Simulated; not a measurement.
# Grüneisen parameters and expansion of TaC (Fm-3m)

Which modes of TaC drive its thermal expansion?

Calculated with an electronic-structure code; DFT LDA, scalar-relativistic, plane waves, PAW; PAW set soft_1.

Most raw output is cut from this account.

The database entry behind the starting cell differs from later determinations by our own check (0.1 to 0.3 % short, probably kX units), so it need not match the best structure at ambient conditions.

## Step 1: Starting point

The structure is cubic, space group Fm-3m (No. 225). Conventional cell: a = 4.446 Å, b = 4.446 Å, c = 4.446 Å, α = 90.00°, β = 90.00°, γ = 90.00°. Nearest to Ta lie 6 C at 2.22 Å. C has 6 Ta at 2.22 Å nearest. Farther neighbours are not listed.

## Step 2: A first coarse run

A cheap single point shows whether the cell is a metal or an insulator and how far it is from rest; that sets the k-mesh and the occupations of what follows.

The input, input.yaml:

```yaml
crystal:
  lattice:
    - [0.0, 2.223, 2.223]
    - [2.223, 0.0, 2.223]
    - [2.223, 2.223, 0.0]
  atoms:
    - { symbol: Ta, position: [0.0, 0.0, 0.0] }
    - { symbol: C, position: [0.5, 0.5, 0.5] }
kpoints:
  mp_grid: { grid: [8, 8, 8] }
hamiltonian:
  xc: lda
  pseudopotentials: { kind: paw, paw: { folder: soft_1 }, xc_functional: pbe }
scf:
  occupations: { method: gaussian, width: 0.1 }
  lower_state_search: "off"
output:
  forces: true
  stress: true
  eigenvalues: true
```

Run with:

```bash
> dft run input.yaml --threads 8 --pin off --max-ram 16384MiB --backend cpu --events-out ev --progress --plain --runs-dir out
```

Wall time 0.91 s (8 threads of Arm Neoverse V1, shared host); peak memory 0.27 GiB; 1.8 s of CPU time.

This step gave:

| Property | Result |
| --- | --- |
| pressure | -7.410 GPa |
| volume per atom | 10.99 Å³/atom |
| gap on the k-mesh | 0 eV |

The start is under -7.4 GPa at this level and looks like a metal on this mesh.

## Step 3: Finding the static equilibrium

The vibrations must be taken about the equilibrium of this functional, not about the starting cell, so the structure is relaxed.

input.yaml, as its differences from that of step 2:

```diff
@@ -9,3 +9,3 @@
 kpoints:
-  mp_grid: { grid: [8, 8, 8] }
+  mp_grid: { grid: [16, 16, 16] }
 hamiltonian:
@@ -20 +20,6 @@
   eigenvalues: true
+relax:
+  adjacent_minimum: "off"
+  f_tol: 0.005
+  max_steps: 80
+  cell: { stress_tol: 0.05 }
```

Elapsed: 2.7 s, on 8 threads; peak memory 0.35 GiB.

Relaxation path:

| step | energy less that of the first step (eV) | largest force component (eV/Å) | pressure (GPa) | volume (Å³) |
| --- | --- | --- | --- | --- |
| 1 | 0.0000 | 0.0000 | -7.48 | 21.97 |
| 2 | -0.0081 | 0.0000 | 4.79 | 21.22 |
| 3 | -0.0118 | 0.0000 | -0.16 | 21.51 |
| 4 | -0.0118 | 0.0000 | 0.00 | 21.50 |
| 5* | -0.0113 | 0.0000 | -0.04 | 21.50 |

Relaxation steps marked * repeat the geometry before them on a plane-wave basis chosen anew for their cell, so energy and pressure can jump there.

Forces are held to the 48 operations that the run works with; a distortion that breaks them can't arise in this run.

| conventional cell, symmetrised | before | after | change |
| --- | --- | --- | --- |
| a (Å) | 4.446 | 4.414 | -0.7 % |
| b (Å) | 4.446 | 4.414 | -0.7 % |
| c (Å) | 4.446 | 4.414 | -0.7 % |
| volume (Å³/atom) | 10.99 | 10.75 | -2.1 % |

Final coordinates:

```cif
data_structure
_symmetry_space_group_name_H-M 'P 1'
_symmetry_Int_Tables_number 1
_cell_length_a 3.1212
_cell_length_b 3.1212
_cell_length_c 3.1212
_cell_angle_alpha 60.000
_cell_angle_beta 60.000
_cell_angle_gamma 60.000
_cell_volume 21.50
loop_
_atom_site_label
_atom_site_type_symbol
_atom_site_fract_x
_atom_site_fract_y
_atom_site_fract_z
_atom_site_occupancy
Ta1 Ta 0.00000 0.00000 0.00000 1
C2 C 0.50000 0.50000 0.50000 1
```

This step gave:

```
pressure        : -0.03803 GPa
volume per atom : 10.75 Å³/atom
```

The relaxation ends with a pressure of -0.04 GPa.

## Step 4: Relaxing to small residual forces and stress

The relaxation is repeated with tighter thresholds on force and stress, since phonons are sensitive to what is left; a change of mesh or smearing in the input moves the cell too.

input.yaml, the sections that differ from step 3:

```yaml
crystal:
  lattice:
    - [0.0, 2.2070045026, 2.2070045026]
    - [2.2070045026, 0.0, 2.2070045026]
    - [2.2070045026, 2.2070045026, 0.0]
  atoms:
    - { symbol: Ta, position: [0.0, 0.0, 0.0] }
    - { symbol: C, position: [0.5, 0.5, 0.5] }
scf:
  occupations: { method: methfessel_paxton, width: 0.2 }
  lower_state_search: "off"
relax:
  adjacent_minimum: "off"
  f_tol: 0.001
  max_steps: 60
  cell: { stress_tol: 0.01 }
# kpoints, hamiltonian, output: as in step 3
```

The job ended after 1.9 s (8 threads; peak memory 0.35 GiB).

Little changed from the start: no atom moved by 0.005 Å and no cell edge by 0.1 %.

Numbers from this step:

| Quantity | Value |
| --- | --- |
| pressure | 1.11e-4 GPa |

The residual pressure is 1.1e-4 GPa, small enough for phonons.

## Step 5: Phonons, V/V0 1

The same q-mesh and k-mesh are kept at every volume, so that much of their error can cancel in the differences.

input.yaml, the sections that differ from step 4:

```yaml
crystal:
  lattice:
    - [0.0, 2.2068843923, 2.2068843923]
    - [2.2068843923, 0.0, 2.2068843923]
    - [2.2068843923, 2.2068843923, 0.0]
  atoms:
    - { symbol: Ta, position: [0.0, 0.0, 0.0] }
    - { symbol: C, position: [0.5, 0.5, 0.5] }
output:
  eigenvalues: true
phonons:
  method: dfpt
  qmesh: [4, 4, 4]
  temperatures: { t_max: 1000, t_step: 50 }
  qpath:
    path:
      - [[0.0, 0.0, 0.0], [0.5, 0.0, 0.5], [0.625, 0.25, 0.625]]
      - [[0.375, 0.375, 0.75], [0.0, 0.0, 0.0], [0.5, 0.5, 0.5], [0.5, 0.25, 0.75], [0.5, 0.0, 0.5]]
    npoints: 10
# kpoints, hamiltonian, scf: as in step 4
# relax: removed
```

Wall time 2.3 min (8 threads); peak memory 3.2 GiB.

This step gave:

- Γ frequencies: 0, 0, 0, 574.3, 574.3, 574.3 cm⁻¹ (negative: imaginary)
- lowest frequency on the path: 0 cm⁻¹
- zero-point energy: 0.1447 eV/cell
- point group: m-3m
- highest frequency: 706.7 cm⁻¹
- Debye temperature from the second moment: 856 K

No LO-TO term. The phonon branches at the labelled points (cm⁻¹):

| point | branch 1 | branch 2 | branch 3 | branch 4 | branch 5 | branch 6 |
| --- | --- | --- | --- | --- | --- | --- |
| Γ | 0 | 0 | 0 | 574 | 574 | 574 |
| halfway | 119 | 119 | 158 | 587 | 587 | 678 |
| X | 156 | 156 | 181 | 610 | 610 | 646 |
| halfway | 155 | 165 | 178 | 618 | 620 | 636 |
| U | 144 | 171 | 172 | 614 | 634 | 645 |
| jump to K | 144 | 171 | 172 | 614 | 634 | 645 |
| halfway | 109 | 131 | 161 | 588 | 628 | 678 |
| Γ | 0 | 0 | 0 | 574 | 574 | 574 |
| halfway | 111 | 111 | 170 | 611 | 611 | 659 |
| L | 100 | 100 | 154 | 647 | 647 | 707 |
| halfway | 125 | 142 | 170 | 630 | 635 | 673 |
| W | 143 | 170 | 170 | 615 | 615 | 650 |
| halfway | 155 | 167 | 176 | 616 | 629 | 631 |
| X | 156 | 156 | 181 | 610 | 610 | 646 |

Tetrahedra on 24 24 24, mean over bins of 10 cm⁻¹. The phonon density of states by wavenumber; read off at these points:

wavenumber (cm⁻¹), phonon density of states (1/cm⁻¹/cell) and a bar:
```
        5     0.0000 
       25     0.0001 
       45     0.0005 
       65     0.0011 #
       85     0.0026 #
       95     0.0040 ##
      115     0.0350 ################
      135     0.0315 ##############
      155     0.0358 ################
      165     0.0672 ##############################
      175     0.0415 ###################
      195     0.0000 
      215     0.0000 
      235     0.0000 
      255     0.0000 
      265     0.0000 
      285     0.0000 
      305     0.0000 
      325     0.0000 
      345     0.0000 
      365     0.0000 
      385     0.0000 
      405     0.0000 
      425     0.0000 
      445     0.0000 
      455     0.0000 
      475     0.0000 
      495     0.0000 
      515     0.0000 
      535     0.0000 
      555     0.0000 
      575     0.0020 #
      595     0.0201 #########
      615     0.0418 ###################
      625     0.0387 #################
      645     0.0360 ################
      665     0.0171 ########
      675     0.0249 ###########
      685     0.0164 #######
      705     0.0012 #
```

Harmonic. Thermo, by row:

| T (K) | F_vib (meV/atom) | S (J/mol-atom/K) | C_V (J/mol-atom/K) |
| --- | --- | --- | --- |
| 0 | 72.37 | 0 | 0 |
| 50 | 72.23 | 1.261 | 3.702 |
| 100 | 70.45 | 5.691 | 8.926 |
| 150 | 66.4 | 9.859 | 11.71 |
| 200 | 60.31 | 13.57 | 14.17 |
| 250 | 52.39 | 16.97 | 16.32 |
| 300 | 42.77 | 20.11 | 18.05 |
| 350 | 31.59 | 22.99 | 19.39 |
| 400 | 18.98 | 25.65 | 20.41 |
| 450 | 5.04 | 28.1 | 21.2 |
| 500 | -10.12 | 30.37 | 21.8 |
| 550 | -26.4 | 32.47 | 22.28 |
| 600 | -43.74 | 34.43 | 22.66 |
| 650 | -62.06 | 36.25 | 22.97 |
| 700 | -81.3 | 37.96 | 23.22 |
| 750 | -101.4 | 39.57 | 23.43 |
| 800 | -122.3 | 41.09 | 23.6 |
| 850 | -144 | 42.53 | 23.75 |
| 900 | -166.4 | 43.89 | 23.87 |
| 950 | -189.4 | 45.18 | 23.97 |
| 1000 | -213.2 | 46.41 | 24.06 |

Phonopy on the run's constants, 21x21x21 mesh, Gaussian sigma 5.3 cm⁻¹. Modes against wavenumber; read off at these points; values in 1/cm⁻¹/cell:

| wavenumber (cm⁻¹) | C | Ta |
| --- | --- | --- |
| 0.0 | 0 | 2.0e-5 |
| 25.0 | 1.0e-5 | 1.7e-4 |
| 50.0 | 4.0e-5 | 6.8e-4 |
| 75.0 | 9.1e-5 | 0.00162 |
| 100.0 | 2.0e-4 | 0.00927 |
| 125.0 | 3.0e-4 | 0.0301 |
| 150.0 | 3.6e-4 | 0.0338 |
| 168.7 | 5.4e-4 | 0.0609 |
| 175.0 | 3.5e-4 | 0.0402 |
| 200.0 | 0 | 3.4e-6 |
| 225.0 | 0 | 0 |
| 250.0 | 0 | 0 |
| 275.0 | 0 | 0 |
| 300.0 | 0 | 0 |
| 325.0 | 0 | 0 |
| 350.0 | 0 | 0 |
| 375.0 | 0 | 0 |
| 400.0 | 0 | 0 |
| 425.0 | 0 | 0 |
| 450.0 | 0 | 0 |
| 475.0 | 0 | 0 |
| 500.0 | 0 | 0 |
| 525.0 | 0 | 0 |
| 550.0 | 0 | 0 |
| 575.0 | 0.00317 | 1.8e-4 |
| 600.0 | 0.0230 | 5.8e-4 |
| 625.0 | 0.0387 | 3.9e-4 |
| 638.8 | 0.0421 | 1.9e-4 |
| 650.0 | 0.0242 | 7.9e-5 |
| 675.0 | 0.0221 | 3.3e-5 |
| 700.0 | 0.00352 | 0 |
| 725.0 | 0 | 0 |

No LO-TO term. The modes at Γ (shares of kinetic energy by element, %):

| mode | frequency (cm⁻¹) | symmetry | Ta % | C % |
| --- | --- | --- | --- | --- |
| 1 | 0.0 | T1u | 94 | 6 |
| 2 | 0.0 | T1u | 94 | 6 |
| 3 | 0.0 | T1u | 94 | 6 |
| 4 | 574.3 | T1u | 6 | 94 |
| 5 | 574.3 | T1u | 6 | 94 |
| 6 | 574.3 | T1u | 6 | 94 |

Displacements in mode 5 (574.3 cm⁻¹), the largest set to 1:
```
Ta1  0.00 -0.07 -0.03
C2   0.00  1.00  0.38
```

No mode is imaginary beyond numerical noise at the solved wavevectors.

## Step 6: A cell at another volume, V/V0 1.015

Symmetry fixes every atom, so a single point at the scaled cell gives the energy and pressure of this member.

input.yaml, the sections that differ from step 5:

```yaml
crystal:
  lattice:
    - [0.0, 2.2178640974, 2.2178640974]
    - [2.2178640974, 0.0, 2.2178640974]
    - [2.2178640974, 2.2178640974, 0.0]
  atoms:
    - { symbol: Ta, position: [0.0, 0.0, 0.0] }
    - { symbol: C, position: [0.5, 0.5, 0.5] }
output:
  forces: true
  stress: true
  eigenvalues: true
# kpoints, hamiltonian, scf: as in step 5
# phonons: removed
```

It took 1.3 s on 8 threads; peak memory 0.33 GiB; 3.7 s of CPU time.

This step gave:

- pressure: -5.193 GPa
- volume per atom: 10.91 Å³/atom

The run ends at a pressure of -5.19 GPa.

## Step 7: Lattice dynamics at this volume, V/V0 1.015

Phonons at this volume give one point of F(V, T); meshes stay fixed along the series.

input.yaml, as its differences from that of step 6:

```diff
@@ -17,4 +17,11 @@
 output:
-  forces: true
-  stress: true
   eigenvalues: true
+phonons:
+  method: dfpt
+  qmesh: [4, 4, 4]
+  temperatures: { t_max: 1000, t_step: 50 }
+  qpath:
+    path:
+      - [[0.0, 0.0, 0.0], [0.5, 0.0, 0.5], [0.625, 0.25, 0.625]]
+      - [[0.375, 0.375, 0.75], [0.0, 0.0, 0.0], [0.5, 0.5, 0.5], [0.5, 0.25, 0.75], [0.5, 0.0, 0.5]]
+    npoints: 10
```

Wall time 2.3 min (8 threads); peak memory 3.2 GiB; 17 min of CPU time.

No LO-TO term. Phonon branches along the path, in cm⁻¹:

| point | branch 1 | branch 2 | branch 3 | branch 4 | branch 5 | branch 6 |
| --- | --- | --- | --- | --- | --- | --- |
| Γ | 0 | 0 | 0 | 558 | 558 | 558 |
| halfway | 118 | 118 | 152 | 571 | 571 | 663 |
| X | 153 | 153 | 176 | 595 | 595 | 632 |
| halfway | 151 | 162 | 174 | 603 | 605 | 622 |
| U | 140 | 167 | 168 | 600 | 619 | 631 |
| jump to K | 140 | 167 | 168 | 600 | 619 | 631 |
| halfway | 104 | 130 | 156 | 572 | 613 | 664 |
| Γ | 0 | 0 | 0 | 558 | 558 | 558 |
| halfway | 107 | 107 | 166 | 595 | 595 | 644 |
| L | 94 | 94 | 148 | 632 | 632 | 693 |
| halfway | 119 | 137 | 165 | 615 | 621 | 659 |
| W | 138 | 166 | 166 | 600 | 600 | 637 |
| halfway | 150 | 164 | 172 | 601 | 614 | 617 |
| X | 153 | 153 | 176 | 595 | 595 | 632 |

No mode is imaginary beyond numerical noise at the solved wavevectors. The highest zone-centre mode (no LO–TO term) moved by -2.9 % for a volume change of +1.5 %.

## Step 8: Single point at a scaled cell, V/V0 0.985

The cell differs from the one that the last finished run ended in (a 3.137 → 3.105 Å, b 3.137 → 3.105 Å, c 3.137 → 3.105 Å).

input.yaml, the sections that differ from step 7:

```yaml
crystal:
  lattice:
    - [0.0, 2.1957943338, 2.1957943338]
    - [2.1957943338, 0.0, 2.1957943338]
    - [2.1957943338, 2.1957943338, 0.0]
  atoms:
    - { symbol: Ta, position: [0.0, 0.0, 0.0] }
    - { symbol: C, position: [0.5, 0.5, 0.5] }
output:
  forces: true
  stress: true
  eigenvalues: true
# kpoints, hamiltonian, scf: as in step 7
# phonons: removed
```

The job ended after 0.67 s (8 threads; peak memory 0.32 GiB; 3 s of CPU time).

The run ends at a pressure of 5.61 GPa.

## Step 9: Lattice dynamics at this volume, V/V0 0.985

input.yaml, as its differences from that of step 8:

```diff
@@ -17,4 +17,11 @@
 output:
-  forces: true
-  stress: true
   eigenvalues: true
+phonons:
+  method: dfpt
+  qmesh: [4, 4, 4]
+  temperatures: { t_max: 1000, t_step: 50 }
+  qpath:
+    path:
+      - [[0.0, 0.0, 0.0], [0.5, 0.0, 0.5], [0.625, 0.25, 0.625]]
+      - [[0.375, 0.375, 0.75], [0.0, 0.0, 0.0], [0.5, 0.5, 0.5], [0.5, 0.25, 0.75], [0.5, 0.0, 0.5]]
+    npoints: 10
```

Elapsed: 2.3 min, on 8 threads; peak memory 3.1 GiB.

No LO-TO term. The phonon branches at the labelled points (cm⁻¹):

| point | branch 1 | branch 2 | branch 3 | branch 4 | branch 5 | branch 6 |
| --- | --- | --- | --- | --- | --- | --- |
| Γ | 0 | 0 | 0 | 591 | 591 | 591 |
| halfway | 121 | 121 | 163 | 603 | 603 | 693 |
| X | 159 | 159 | 186 | 626 | 626 | 661 |
| halfway | 158 | 169 | 183 | 633 | 636 | 651 |
| U | 148 | 176 | 176 | 629 | 648 | 660 |
| jump to K | 148 | 176 | 176 | 629 | 648 | 660 |
| halfway | 115 | 133 | 166 | 603 | 643 | 693 |
| Γ | 0 | 0 | 0 | 591 | 591 | 591 |
| halfway | 114 | 114 | 174 | 626 | 626 | 674 |
| L | 106 | 106 | 160 | 662 | 662 | 721 |
| halfway | 130 | 146 | 175 | 645 | 650 | 687 |
| W | 149 | 174 | 174 | 630 | 630 | 665 |
| halfway | 159 | 170 | 180 | 632 | 644 | 646 |
| X | 159 | 159 | 186 | 626 | 626 | 661 |

No mode is imaginary beyond numerical noise at the solved wavevectors. The highest zone-centre mode (no LO–TO term) moved by +2.9 % for a volume change of -1.5 %.

## Step 10: Single point at a scaled cell, V/V0 1.03

input.yaml, the sections that differ from step 9:

```yaml
crystal:
  lattice:
    - [0.0, 2.228736154, 2.228736154]
    - [2.228736154, 0.0, 2.228736154]
    - [2.228736154, 2.228736154, 0.0]
  atoms:
    - { symbol: Ta, position: [0.0, 0.0, 0.0] }
    - { symbol: C, position: [0.5, 0.5, 0.5] }
output:
  forces: true
  stress: true
  eigenvalues: true
# kpoints, hamiltonian, scf: as in step 9
# phonons: removed
```

Wall time 0.63 s (8 threads); peak memory 0.33 GiB.

The run ends at a pressure of -10.00 GPa.

## Step 11: Lattice dynamics at this volume, V/V0 1.03

input.yaml, as its differences from that of step 10:

```diff
@@ -17,4 +17,11 @@
 output:
-  forces: true
-  stress: true
   eigenvalues: true
+phonons:
+  method: dfpt
+  qmesh: [4, 4, 4]
+  temperatures: { t_max: 1000, t_step: 50 }
+  qpath:
+    path:
+      - [[0.0, 0.0, 0.0], [0.5, 0.0, 0.5], [0.625, 0.25, 0.625]]
+      - [[0.375, 0.375, 0.75], [0.0, 0.0, 0.0], [0.5, 0.5, 0.5], [0.5, 0.25, 0.75], [0.5, 0.0, 0.5]]
+    npoints: 10
```

It took 2.3 min on 8 threads; peak memory 3.2 GiB; 17 min of CPU time.

No LO-TO term. Phonon branches along the path, in cm⁻¹:

| point | branch 1 | branch 2 | branch 3 | branch 4 | branch 5 | branch 6 |
| --- | --- | --- | --- | --- | --- | --- |
| Γ | 0 | 0 | 0 | 542 | 542 | 542 |
| halfway | 116 | 116 | 146 | 555 | 555 | 649 |
| X | 150 | 150 | 171 | 580 | 580 | 617 |
| halfway | 148 | 158 | 169 | 588 | 590 | 607 |
| U | 135 | 162 | 164 | 586 | 605 | 616 |
| jump to K | 135 | 162 | 164 | 586 | 605 | 616 |
| halfway | 99 | 128 | 151 | 556 | 599 | 650 |
| Γ | 0 | 0 | 0 | 542 | 542 | 542 |
| halfway | 103 | 103 | 162 | 580 | 580 | 630 |
| L | 88 | 88 | 142 | 618 | 618 | 679 |
| halfway | 114 | 132 | 160 | 601 | 607 | 645 |
| W | 132 | 162 | 162 | 585 | 585 | 623 |
| halfway | 146 | 161 | 167 | 586 | 600 | 602 |
| X | 150 | 150 | 171 | 580 | 580 | 617 |

No mode is imaginary beyond numerical noise at the solved wavevectors. The highest zone-centre mode (no LO–TO term) moved by -5.7 % for a volume change of +3.0 %.

## Step 12: Single point at a scaled cell, V/V0 0.97

The cell differs from the one that the last finished run ended in (a 3.152 → 3.089 Å, b 3.152 → 3.089 Å, c 3.152 → 3.089 Å).

input.yaml, the sections that differ from step 11:

```yaml
crystal:
  lattice:
    - [0.0, 2.1845911066, 2.1845911066]
    - [2.1845911066, 0.0, 2.1845911066]
    - [2.1845911066, 2.1845911066, 0.0]
  atoms:
    - { symbol: Ta, position: [0.0, 0.0, 0.0] }
    - { symbol: C, position: [0.5, 0.5, 0.5] }
output:
  forces: true
  stress: true
  eigenvalues: true
  write_density: true
  write_potential: true
  elf: true
  volumetric_format: npy
# kpoints, hamiltonian, scf: as in step 11
# phonons: removed
```

It took 0.77 s on 8 threads; peak memory 0.33 GiB; 3.9 s of CPU time.

The run ends at a pressure of 11.68 GPa.

## Step 13: Lattice dynamics at this volume, V/V0 0.97

input.yaml, the sections that differ from step 12:

```yaml
output:
  eigenvalues: true
phonons:
  method: dfpt
  qmesh: [4, 4, 4]
  temperatures: { t_max: 1000, t_step: 50 }
  qpath:
    path:
      - [[0.0, 0.0, 0.0], [0.5, 0.0, 0.5], [0.625, 0.25, 0.625]]
      - [[0.375, 0.375, 0.75], [0.0, 0.0, 0.0], [0.5, 0.5, 0.5], [0.5, 0.25, 0.75], [0.5, 0.0, 0.5]]
    npoints: 10
# crystal, kpoints, hamiltonian, scf: as in step 12
```

The job ended after 2.3 min (8 threads; peak memory 3.1 GiB).

No mode is imaginary beyond numerical noise at the solved wavevectors. The highest zone-centre mode (no LO–TO term) moved by +5.9 % for a volume change of -3.0 %.

## Step 14: Single point at a scaled cell, V/V0 1.05

The cell differs from the one that the last finished run ended in (a 3.089 → 3.172 Å, b 3.089 → 3.172 Å, c 3.089 → 3.172 Å).

input.yaml, the sections that differ from step 13:

```yaml
crystal:
  lattice:
    - [0.0, 2.2430692563, 2.2430692563]
    - [2.2430692563, 0.0, 2.2430692563]
    - [2.2430692563, 2.2430692563, 0.0]
  atoms:
    - { symbol: Ta, position: [0.0, 0.0, 0.0] }
    - { symbol: C, position: [0.5, 0.5, 0.5] }
output:
  forces: true
  stress: true
  eigenvalues: true
# kpoints, hamiltonian, scf: as in step 13
# phonons: removed
```

Run time: 0.68 s. Hardware: 8 threads; peak memory 0.33 GiB.

The run ends at a pressure of -15.84 GPa.

## Step 15: Phonons, V/V0 1.05

input.yaml, as its differences from that of step 14:

```diff
@@ -17,4 +17,11 @@
 output:
-  forces: true
-  stress: true
   eigenvalues: true
+phonons:
+  method: dfpt
+  qmesh: [4, 4, 4]
+  temperatures: { t_max: 1000, t_step: 50 }
+  qpath:
+    path:
+      - [[0.0, 0.0, 0.0], [0.5, 0.0, 0.5], [0.625, 0.25, 0.625]]
+      - [[0.375, 0.375, 0.75], [0.0, 0.0, 0.0], [0.5, 0.5, 0.5], [0.5, 0.25, 0.75], [0.5, 0.0, 0.5]]
+    npoints: 10
```

Elapsed: 2.4 min, on 8 threads; peak memory 3.3 GiB.

No mode is imaginary beyond numerical noise at the solved wavevectors. The highest zone-centre mode (no LO–TO term) moved by -9.4 % for a volume change of +5.0 %.

(Continued in part 2 of 2.)

[Logs are printed without paths, hosts, clocks, repeated set-up lines and the standing remarks that a program may print on its own settings, such as how far it seeks lower states.]

[Hosts, paths, dates, database ids (printed as entryN), source tags and the programs' standing remarks are cut or masked in the printed files.]

[A step with changed settings may run another functional than the one named; its input shows which.]

[Of the runs on displaced cells, only some may be shown.]
